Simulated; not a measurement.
# V_N in AlN (F-43m), charge +1, part 2 of 2

How does the lattice of AlN (F-43m) respond to V_N at charge +1, and which states lie at the filling edge? The model is a cell of 54 host atoms with 1 N taken out.

Plane-wave PAW DFT, r2SCAN; relaxation and single points of a defect supercell at fixed charge in a uniform background.

So far: Starting point; Relaxing the atoms, r2SCAN.

### 3. Levels and charges at this geometry

Level of this step: plane-wave PAW DFT, r2SCAN; single point of a charged defect supercell on the structure relaxed with r2SCAN.

Defect states can disperse in a cell of this size, so the energy is taken again at a 2×2×2 shifted mesh, on the relaxed structure. This run also reports how far each state near the gap is spread.

The sampling is now a 2×2×2 shifted mesh.

qp1.point/input.yaml reads:

```yaml
crystal:
  checkpoint: "../qp1.relax.run"
  host: checkpoint
total_charge: 1
basis:
  ecutwfc: 500
  xc_grid: 2
hamiltonian:
  xc: r2scan
kpoints:
  mp_grid: { grid: [2, 2, 2], shift: [0.5, 0.5, 0.5] }
scf:
  occupations: { method: fermi_dirac, width: 0.01 }
  max_iter: 60
output:
  forces: true
  eigenvalues: true
  charged_corrections:
    epsilon: 4.64
    static_epsilon: 8.52
    defect_position: [0.416667, 0.416667, 0.416667]
  eigenstates: { localisation: true }
  populations: true
  band_densities: [{ bands: [v1, v1] }, { bands: [c1, c1] }]
  write_density: true
  write_potential: true
  volumetric_format: npy
checkpoint:
  read: "../qp1.relax.run"
  write: "../qp1.point.run"
  compress: false
  write_wavefunctions: false
  write_every: 100000
```

Launch:

```console
> dft run input.yaml --threads 4 --pin off --max-ram 7536MiB --backend cpu --events-out ev --progress --plain --runs-dir out
```

Numbers of over 12 decimals in the logs are rounded to 6 here.

The log of the run:

```text
[...]
crystal.checkpoint: the structure is that of <dir>, a `relax` run, at its step 6: its result, under r2scan at a charge of 1 e; 53 atoms read, 0 with a starting moment; crystal.structure_sha256 for this input is
[...]
Crystal: 53 atoms, lattice volume = 563.217 Å³
Basis set: ecut = 500 eV, 14331 PW (Γ), exchange–correlation on 144×144×144 points (8 copies of the dense FFT grid, shifted against one another)
Bands: 158, of which v1, the nominal top of the filled ones, is band 105 counted from 1 (104 counted from 0)
Symmetry: 1 space group operations
[...]
k-points: 4 of 8 (time reversal used)
[...]
SCF iter   7: F=-24687.088168 eV  HF=-24687.088168 eV  |F-HF|=1.48e-8  |Δ(HF+E_count)|=   5.35e-8  Δρ=2.41e-6  dr2=3.27e-8  dr2_τ=4.41e-9  ethr=4.76e-11  ⟨swp⟩=17.8  Hψ=5032  notcnv=0
SCF 1 converged in 7 iterations: F = -24687.088168 eV  dr2 = 3.27e-8
[...]
SCF converged after 7 iterations
Free energy (F): -24687.088168 eV
[...]
Internal energy: -24687.088168 eV  (E = F + TS)
E sigma→0 (E₀):  -24687.088168 eV
Fermi energy:    9.006950 eV
[...]
--- Forces (eV/Å), atoms counted from 1 ---
  atom   1  Al     0.04038476     0.04124149     0.03981094
  atom   2  N     -0.03810184    -0.03682502    -0.03776084
  [... 7 atoms left out ...]
  atom  10  N     -0.01269787    -0.03064891    -0.02880474
  [... 11 atoms left out ...]
  atom  22  N     -0.02711401    -0.01549471    -0.02568182
  [... 3 atoms left out ...]
  atom  26  N     -0.02822408    -0.02994067    -0.01421358
  atom  27  Al     0.05067810     0.05245461     0.05008073
  atom  28  Al    -0.02191229    -0.02548011     0.00417157
  [... 2 atoms left out ...]
  atom  31  N      0.03685108    -0.01793318    -0.04704088
  atom  32  Al    -0.02141266     0.00355869    -0.02635995
  [... 6 atoms left out ...]
  atom  39  N     -0.02379641    -0.04391994     0.03989224
  [... 3 atoms left out ...]
  atom  43  N     -0.02385043     0.03715174    -0.04671824
  atom  44  Al     0.00588657    -0.02170978    -0.02236877
  [... 9 atoms left out ...]
  max |Σ_I F_I| component: 2.64e-2 eV/Å
--- Charged-cell corrections in eV (Makov–Payne, q = +1.000 e, ε = 4.640 of the electrons, 8.520 with the ions) ---
[...]
E_corr1          = +0.542689  (monopole, q²α_M/2εL)
  F Makov-Payne    = n/a  (the rows are of the electrons' constant alone; dft place-levels tells what screens the charge)
[...]
--- Band table (eV) ---
[...]
[... further k-points left out ...]
--- Löwdin populations: 53 sites ---
  site symbol       q [e]
     0     Al      1.8612
     1      N      6.0513
  [... 7 atoms left out ...]
     9      N      6.0450
  [... 11 atoms left out ...]
    21      N      6.0450
  [... 3 atoms left out ...]
    25      N      6.0450
    26     Al      2.0363
    27     Al      2.0434
  [... 2 atoms left out ...]
    30      N      6.0435
    31     Al      2.0434
  [... 6 atoms left out ...]
    38      N      6.0435
  [... 3 atoms left out ...]
    42      N      6.0435
    43     Al      2.0436
  [... 9 atoms left out ...]
  spilling = 0.008348 (of n_electrons = 210.000000)
--- Band densities, each state counted as filled ---
  window                                       electrons  max residual (eV)  cut levels
  bands: [v1, v1]                               2.000000             2.4e-9           0
  bands: [c1, c1]                               2.000000             2.9e-4           0
```

It took 50 s on 4 threads of Arm Neoverse V1, shared host; peak memory 2.4 GiB; 3.1 min of CPU time.

Under r2SCAN at a 2×2×2 shifted mesh the largest force component on this structure is 0.08 eV/Å.

States next to the filling edge at the first k-point, on the run's own zero (eigenstates.tsv). The participation number counts the atoms that a state is spread over, of 53; bands count from 0.

| spin | band | energy (eV) | occupation | participation | largest share on | share |
| --- | --- | --- | --- | --- | --- | --- |
| both | 99 | 6.195 | 2.00 | 31.1 | N6 | 0.04 |
| both | 100 | 6.264 | 2.00 | 30.9 | N49 | 0.06 |
| both | 101 | 6.264 | 2.00 | 30.9 | N18 | 0.06 |
| both | 102 | 6.497 | 2.00 | 26.7 | N14 | 0.06 |
| both | 103 | 6.498 | 2.00 | 26.7 | N6 | 0.06 |
| both | 104 | 6.910 | 2.00 | 12.0 | Al28 | 0.14 |
| both | 105 | 11.010 | 0.00 | 14.9 | Al27 | 0.18 |
| both | 106 | 11.480 | 0.00 | 13.0 | Al28 | 0.17 |
| both | 107 | 11.482 | 0.00 | 13.0 | Al44 | 0.19 |
| both | 108 | 11.743 | 0.00 | 47.3 | Al32 | 0.04 |
| both | 109 | 11.743 | 0.00 | 47.3 | Al44 | 0.04 |

Under r2SCAN at the first k-point of a 2×2×2 shifted mesh, the highest filled state is spread over 12 of 53 atoms, and the lowest empty one, 4.10 eV above it, is spread over 15 of 53 atoms.

Valence electrons by atom (Löwdin), nearest atoms first, with the excess over far atoms of the same element, which can also hold differences between inequivalent host sites (the log counts sites from 0):

```
atom  distance from the centre (Å)  electrons  excess
Al44                          1.96      2.044   0.180
Al32                          1.96      2.043   0.180
Al28                          1.96      2.043   0.180
Al27                          1.96      2.036   0.173
 N26                          3.08      6.045  -0.008
 N10                          3.08      6.045  -0.008
 N22                          3.08      6.045  -0.008
 N43                          3.08      6.043  -0.010
```

Smooth density of the highest filled band in the ac plane at fractional y = 0.417, through the centre, with atoms of N within 0.45 Å of it.

Ten steps, logarithmic in the rise over the least value, from '0' (0.00 Å⁻³) to '9' (0.12 Å⁻³), each cell a mean:
```
00000000134543100001355431
21000001233332100000123333
43100001344321000000001234
66300000256532000011000135
78621111148853100123200024
57664322357753100133320012
13787422358852000123321000
02576421236763100012211000
11343234443333210000000000
01110256776421111000000000
01210367898753112100100010
22321368999876312322321123
65663368999997632564653234
78786257999999752687875335
67677347899999874477676434
45435425799999985245345433
22212322578888875223212221
00000122246777764122200000
00000012333345442233210000
11100001356421112565200000
12320000258852003687300000
23331001247863212577542000
13332001358842211235875310
01221001246762001003676420
```
Columns run along a (9.3 Å), rows up along c (9.3 Å). Atoms in or near the plane, at fractional coordinates: N at (0.08, 0.08), N at (0.08, 0.42), N at (0.08, 0.75), N at (0.42, 0.08), N at (0.42, 0.75), N at (0.75, 0.08), N at (0.75, 0.42), N at (0.75, 0.75).

Smooth density of the lowest empty band in the ac plane at fractional y = 0.417, through the centre, with atoms of N within 0.45 Å of it.

Ten steps, logarithmic in the rise over the least value, from '_' (0.03 × 1e-2 Å⁻³) to '@' (4.35 × 1e-2 Å⁻³), each cell a mean:
```
--::__......--==++++**++==--::::::::::::--==******++
++--........::==++++**++++==--::::::::::::==++******
++==::........::==++**++++==--::..::......--==++****
++==::..........--++**++++==--::__..::..__..--==++++
==++====::____..--++####++----::____--==::__..----==
--==##%%++::..::==##%%##++--::::....--====::__..::::
--++%%@@##--------**@@@@##==::......--====--::..::::
::==**##++--++**++==**%%##++::::::::::::::....::::::
....::::::==##%%%%##**==----::..::::....____....::::
..____::==**##@@@@@@%%##++==::....::..........::::::
::::..::++**%%%%@@@@@@%%##**++--..::::::::------::::
--====--==**##%%%%%%%%%%%%##**==::====----======----
++**%%##--**%%%%%%##**##%%%%%%**--**%%**++++++++++==
**##@@@@**++##%%%%##++++##%%%%%%++**@@@@##**++++++++
****##@@##==##@@@@%%##++##%%@@@@##==%%@@##**********
++++==****==++%%@@@@@@####%%@@@@%%**==****====++++++
====::::----==**%%@@@@%%%%%%@@@@%%**==----::::====++
----::......::==**##%%%%%%%%%%%%%%**==::......::----
::....____....::--==++**########**==--::____......::
____....____..::==****====++++++----++++--..........
::::--::..____..==##@@%%++::----..++%%%%**::........
::======..__..::::++%%@@%%==......++%%@@**--......__
__::==--....::--==++####**++::__..--++++======----..
..__::::....--==++++****++--::....::::--==++++++==--
```
Columns run along a (9.3 Å), rows up along c (9.3 Å). Atoms in or near the plane, at fractional coordinates: N at (0.08, 0.08), N at (0.08, 0.42), N at (0.08, 0.75), N at (0.42, 0.08), N at (0.42, 0.75), N at (0.75, 0.08), N at (0.75, 0.42), N at (0.75, 0.75).

Valence density in the ac plane at fractional y = 0.417, through the centre, with atoms of N within 0.45 Å of it. It is the smooth field of the valence electrons, not physical close to the nuclei.

Ten even steps from '0' (0.1 e/Å³) to '9' (3.5 e/Å³), each cell a mean:
```
00011000000111000000110000
00000000000000000000000000
10000000010000000010000000
22100000122100000232100001
47630000257520000367410001
38972000159951000279831001
25884100137973100148952000
02343100012442100013432000
00111000000111000000110000
00000000000000000000000000
10000000000000000010000000
23200000000000000232100001
47630000000000000367410001
38972000000000000279831001
25884100000000000148952000
02343100000000000013431000
00011000000000000000110000
00000000000000000000000000
10000000010000000110000000
23100000122100000232100001
47630000257520000367410001
48972000159951000279831001
25984100027973100148952000
02343100012442100013431000
```
Columns run along a (9.3 Å), rows up along c (9.3 Å). Atoms in or near the plane, at fractional coordinates: N at (0.08, 0.08), N at (0.08, 0.42), N at (0.08, 0.75), N at (0.42, 0.08), N at (0.42, 0.75), N at (0.75, 0.08), N at (0.75, 0.42), N at (0.75, 0.75).

From the caveats of place-levels on the r2SCAN run of this state at a 2×2×2 shifted mesh, each cut to its opening words:

- charge +1: it parts from the run at its places by a charge that spreads by about 1.8 Å along one vector (1.3 Å or more is wide), by its potential at epsilon 4.64, taken [...]
- charge +1: its alignment with the host at atomic sites is doubtful: the mean over the far sites moves by -0.1506 eV from their farther parts to their nearer, more than [...]

### 4. Results

* charge: +1
* total moment: none, the run has no spin polarisation
* energy gained in the first finished relaxation of this state as set up: 1.64 eV, from the randomly displaced start
* largest displacement from the ideal sites: 0.07 Å
* atoms nearest to the centre: Al 1.96, Al 1.96, Al 1.96, Al 1.96, N 3.08, N 3.08, N 3.08, N 3.08, N 3.08, N 3.08, N 3.08, N 3.08, N 3.09, N 3.09 Å
* highest filled state at the first k-point: spread over 12 of 53 atoms
* lowest empty state at the first k-point: 4.10 eV above it, spread over 15 of 53 atoms

**Reading.** At charge +1 the cell relaxes by 1.64 eV from its start (a figure that depends in part on that start) in its first finished relaxation; after the last one (r2SCAN) atoms stand up to 0.07 Å from the ideal sites; at the first k-point the highest filled state is spread over 12 of 53 atoms and the lowest empty one lies 4.10 eV above it. place-levels (r2SCAN) holds charge +1 at 0 μB, and puts (+2/+1) at 0.39 eV and (+1/0) at 3.60 eV above the valence top, with a gap of 3.93 eV. The energy fell by 1.638 eV from the randomly displaced start; against the sites as typed, Al27 ends farthest off, by 0.07 Å, once the mean shift is taken out. Against a neutral run at the same places, place-levels reads the difference in charge as wide (1.78 Å where it is widest against the cell, wide from 1.31 Å); the carrier so read can be that of either run. Limits: r2SCAN makes the gap too small and tends to spread out bound carriers.

[Logs are printed without paths, hosts, clocks, repeated set-up lines and the standing remarks that a program may print on its own settings, such as how far it seeks lower states.]

[Hosts, paths, dates, database ids (printed as entryN), source tags and the programs' standing remarks are cut or masked in the printed files.]

[A defect's name tells the site on which it was built; relaxed atoms can leave that site.]

[For some hosts the program warned that the k-mesh of the response run may be too coarse for force constants and the static dielectric constant; such warnings are not shown here.]
